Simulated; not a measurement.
Related calculations, starting from K2CdSe2O6 (R-3m).

```
K Cd Se O
1.0
     2.84875    1.64473    6.31620
    -2.84875    1.64473    6.31620
     0.00000   -3.28945    6.31620
K Cd Se O
2 1 2 6
Direct
  0.80284 0.80284 0.80284
  0.19716 0.19716 0.19716
  0.00000 0.00000 0.00000
  0.62298 0.62298 0.62298
  0.37702 0.37702 0.37702
  0.74222 0.26962 0.74222
  0.74222 0.74222 0.26962
  0.26962 0.74222 0.74222
  0.25778 0.73038 0.25778
  0.73038 0.25778 0.25778
  0.25778 0.25778 0.73038
```

Geometry: measured cell, ions relaxed with PBE. The runs that relaxed it are not among those shown.

Gaps on one mesh (4×4×4 mesh, 740 empty bands, screening to 150 eV, PAW set soft_1 files) as the start is changed. Program: an electronic-structure code.

```csv
run,U (eV),start gap (eV),G0W0 gap (eV)
PBE,0,3.875,5.810
"PBE+U(Cd-d,2)",2,3.897,5.831
"PBE+U(Cd-d,10)",10,3.940,5.910
```

Question: Fit the last column against U by a straight line and predict the withheld run, PBE+U(Cd-d,6) (U = 6). How good is the prediction?

Least squares: the means are x = 4 and y = 5.850 eV; Σ(x − x̄)(y − ȳ) = 0.56 and Σ(x − x̄)² = 56, so the slope is 0.01.

G0W0: 5.810 +0.01000 x eV, with an r.m.s. residual of 0.001 eV. It predicts 5.870 eV; the run gave 5.874 eV, a miss of +0.004 eV, 4 % of the range of the series. The prediction is good.

The slopes are 0.006 (start) and 0.010 (G0W0) eV per unit.

Limits: not at the basis limit; d shell near the gap, gap tends to lie low; no spin-orbit coupling.

Measured cost of this study's runs, whether or not they are used above (G0W0, K2CdSe2O6, 11 atoms, k-mesh 4×4×4, cutoff 420 eV, 740 empty bands, screening cutoff 150 eV, contour deformation), all on 1 × NVIDIA H100 80GB HBM3 (shared by up to 6 runs) with 2 threads of AMD EPYC 7R13 (Zen 3), shared host:

| level | runs | wall time |
| --- | --- | --- |
| PBE | 1 | 82 s |
| PBE+U | 3 | 65 to 98 s each |

[Paths, hosts, dates, memory and timing lines, banners, echoed tables and standing remarks are left out of the program output.]

[Logs are printed without paths, hosts, clocks, repeated set-up lines and the standing remarks that a program may print on its own settings, such as how far it seeks lower states.]

[Runs of the session that timed out or met a known fault of the program may be left out.]

[Cells called generated may have been cut or substituted from an entry of the Crystallography Open Database or the Materials Project.]

[Hosts, paths, dates, database ids (printed as entryN), source tags and the programs' standing remarks are cut or masked in the printed files.]
